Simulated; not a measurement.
# Calculated records

```cif
data_zrc
_symmetry_space_group_name_H-M 'Fm-3m'
_symmetry_Int_Tables_number 225
_cell_length_a 4.6727
_cell_length_b 4.6727
_cell_length_c 4.6727
_cell_angle_alpha 90.000
_cell_angle_beta 90.000
_cell_angle_gamma 90.000
_cell_volume 102.03
loop_
_atom_site_label
_atom_site_type_symbol
_atom_site_symmetry_multiplicity
_atom_site_Wyckoff_symbol
_atom_site_fract_x
_atom_site_fract_y
_atom_site_fract_z
_atom_site_occupancy
Zr1 Zr 4 b 0.50000 0.00000 0.00000 1
C1 C 4 a 0.00000 0.00000 0.00000 1
_calc_subject 'Quasi-harmonic thermodynamics of ZrC (Fm-3m)'
_calc_method 'DFT PBE+D3(BJ), scalar-relativistic, plane waves, PAW'
_calc_program 'unnamed code'
_calc_settings_of_one_run 'cutoff 487.2 eV, 16×16×16 k-mesh, Methfessel-Paxton occupations, smearing width 0.15 eV, highest temperature 1200 K, 4×4×4 q-mesh'
_calc_cost '4 runs, 24 min in all on 4 threads of Arm Neoverse V2, shared host (the runs of this entry)'
_calc_notes 'The database entry behind the starting cell differs from later determinations by our own check (an axis about 0.7 % long against later determinations). The program’s warnings: thermal expansion settings.'
_calc_settings_of_these_figures 'PBE+D3(BJ), 487.2 eV, k 16×16×16, q 4×4×4'
_calc_volume_expansion_coefficient_at_298_k '17.34 1e-6/K'
_calc_c_p_at_298_k '19.00 J/mol-atom/K'
_calc_entropy_at_298_k '16.77 J/mol-atom/K'
_calc_isothermal_bulk_modulus_at_298_k '224.0 GPa'
_calc_grueneisen_parameter_at_298_k '1.596'
_calc_volume_at_298_k '12.86 Å³/atom'
_calc_principal_linear_expansion_coefficients_at_298_k '5.781, 5.781, 5.781 1e-6/K'
```

[Logs are printed without paths, hosts, clocks, repeated set-up lines and the standing remarks that a program may print on its own settings, such as how far it seeks lower states.]

[Hosts, paths, dates, database ids (printed as entryN), source tags and the programs' standing remarks are cut or masked in the printed files.]

[A step with changed settings may run another functional than the one named; its input shows which.]
